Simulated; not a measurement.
# Collinear magnetic orders of hypothetical LiMnCl3

A self-consistent run ends on one state, which hangs on the start. Several orders of hypothetical LiMnCl3 are therefore started and their energies compared.

Method: LDA with U = 2.4 eV on Mn d; plane-wave spin-polarised DFT, collinear, default PAW files, relaxation of atoms and cell.

**1. The starting structure**

It takes space group Pm-3m (No. 221, cubic). The conventional cell has a = 3.718 Å, b = 3.718 Å, c = 3.718 Å, α = 90.00°, β = 90.00°, γ = 90.00°. Nearest to Li lie 12 Cl at 2.63 Å. Nearest to Mn lie 6 Cl at 1.86 Å. Nearest to Cl lie 2 Mn at 1.86 Å and 4 Li at 2.63 Å. invented: RbMnF3 (Pm-3m) with Li for Rb, Cl for F. Farther neighbours and most contacts between anions are not listed.

**2. A first, coarse relaxation**

Lattice and positions are set free, within the symmetry that the program keeps.

input.yaml reads:

```yaml
crystal:
  lattice:
    - [3.71761, 0.0, 0.0]
    - [0.0, 3.71761, 0.0]
    - [0.0, 0.0, 3.71761]
  atoms:
    - { symbol: Li, position: [0.0, 0.0, 0.0] }
    - { symbol: Mn, position: [0.5, 0.5, 0.5], spin: 4.5 }
    - { symbol: Cl, position: [0.5, 0.0, 0.5] }
    - { symbol: Cl, position: [0.5, 0.5, 0.0] }
    - { symbol: Cl, position: [0.0, 0.5, 0.5] }
magnetization:
  spin_polarized: true
kpoints:
  mp_grid: { grid: [6, 6, 6] }
hamiltonian:
  xc: lda
  hubbard: { sites: [{ species: Mn, l: d, u_eff: 2.4 }] }
scf:
  occupations: { method: fermi_dirac, width: 0.1 }
  lower_state_search: "off"
relax:
  adjacent_minimum: "off"
  f_tol: 0.05
  max_steps: 40
  cell: { stress_tol: 0.5 }
```

Started as:

```console
dft run input.yaml --threads 2 --pin off --max-ram 5120MiB --backend cpu --events-out ev --progress --plain --runs-dir out
```

The runs that follow: relaxation; start 1: ferro +; order 2, typed as antiferro q=(1/2,1/2,1/2) +−; run 3 (antiferro q=(0,0,1/2) +−); order 4, typed as antiferro q=(0,1/2,1/2) +−; order 5, typed as ferro +; energies of the orders; do the couplings give these energies?. Settings of the main run: cutoff 420 eV, 6×6×6 k-mesh, Fermi-Dirac occupations, smearing width 0.1 eV, start orbitals atoms.

**Question.** What will these runs give for the largest site moment in that state?

Of the runs that finished, the antiferromagnetic state from the start «antiferro q=(1/2,1/2,1/2) +−» lies lowest, with moments up to 4.22 μB, 28 meV a magnetic atom below the next, another antiferromagnetic state. The moments on Mn change by no more than 3 % between the orders, so they keep their size. The couplings rank the orders as the self-consistent runs do; the largest miss is 17.2 meV, on an order at 109 meV.

```
lowest state found                : antiferromagnetic (started as antiferro q=(1/2,1/2,1/2) +−)
largest site moment in that state : 4.22 μB
net moment a cell in that state   : 0 μB
next state                        : antiferromagnetic, 28.1 meV a magnetic atom higher
```

Over both relaxations the volume changed by +124.1 %. The shortest Mn–Mn distance went from 3.72 to 4.86 Å.

Wall times in the study that this comes from, which may hold more runs than are used here (LDA+U, spin-polarised, LiMnCl3, cutoff 420 eV), all on 2 threads of Arm Neoverse V2, shared host:

| run | atoms | k-mesh | runs | wall time |
| --- | --- | --- | --- | --- |
| cell relaxation | 5 | 6×6×6 | 2 | 10 to 23 s each |
| SCF | 5 | 6×6×6 | 2 | 5.1 to 5.2 s each |
| SCF | 10 | 3×6×6 | 1 | 6.3 s |
| SCF | 10 | 6×6×3 | 1 | 12 s |
| SCF | 10 | 6×3×6 | 1 | 13 s |
| SCF, exchange couplings and bands, from a saved state | 10 | 3×6×6 | 1 | 5.8 min |

Each time is that of one step. Some steps read the files of earlier runs, which need not all be listed here.

[Logs and program files are shortened in this print: banners, set-up blocks, solver, clock and traceback lines can be left out without a mark of their own.]

[Logs are printed without paths, hosts, clocks, repeated set-up lines and the standing remarks that a program may print on its own settings, such as how far it seeks lower states.]

[Hosts, paths, dates, database ids (printed as entryN), source tags and the programs' standing remarks are cut or masked in the printed files.]

[Where a cell is said to come from a database of computed structures, the database is the Materials Project.]
